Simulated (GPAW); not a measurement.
Records of electronic-structure calculations.

### Optical response of RbS3F (model structure)

Symmetry: R3m, No. 160, trigonal system. Conventional cell: a = 6.665 Å, b = 6.665 Å, c = 15.185 Å, α = 90.00°, β = 90.00°, γ = 120.00°. Nearest to Rb lie 1 F at 2.60 Å. S has 2 S at 2.13 Å nearest. F has 1 Rb at 2.60 Å and 3 S at 2.62 Å nearest. All Cl replaced by F and O replaced by S in the R3m structure of RbClO3. Farther neighbours and most contacts between anions are not listed.

```
method                                                                                           : DFT, RPBE, plane-wave PAW (GPAW data sets), scalar-relativistic, RPA, optical limit (and 2 further levels or steps)
program                                                                                          : GPAW 26.7.0
settings of one run                                                                              : response mesh 6×6×6, line width 0.2 eV, local field cutoff 50 eV, cutoff 450 eV, RPA kernel, geometry relaxed
cost                                                                                             : 3 runs, 6.1 min in all on 1 thread of Intel Xeon 6975P-C (Granite Rapids), shared host (the runs of this entry)
notes                                                                                            : The structure was built from a prototype and need not be the compound’s stable phase. In this version of GPAW the matrix elements of the optical limit are incomplete, which can lower ε − 1 by up to a tenth where first-row anions or d states rule, and shift it by more in d metals. Excitons and phonon-assisted transitions are missing; RPBE gaps are as a rule too small, which pulls the onset down and ε∞ up. Distinct maxima of Im ε, read by a parabola through the highest points, lie at 4.38 eV (3.1) and 7.93 eV (1.1) for E ∥ x.
electronic dielectric constant ε∞, mean over x, y and z (by symmetry where fewer were run) (RPA) : 2.34
main peak of Im epsilon, first axis                                                              : 4.38 eV
```

At this level (RPBE, RPA) RbS3F has a mean ε∞ = 2.34 and n = 1.63 at 1550 nm (E ∥ x), and Im ε peaks at 4.4 eV (E ∥ x). On the mesh the gap is 1.88 eV and the least direct gap 1.88 eV.

[Machine, clock and banner lines and Python warnings are left out of the logs.]

[Logs are printed without paths, hosts, clocks, repeated set-up lines and the standing remarks that a program may print on its own settings, such as how far it seeks lower states.]

[Hosts, paths, dates, database ids (printed as entryN), source tags and the programs' standing remarks are cut or masked in the printed files.]
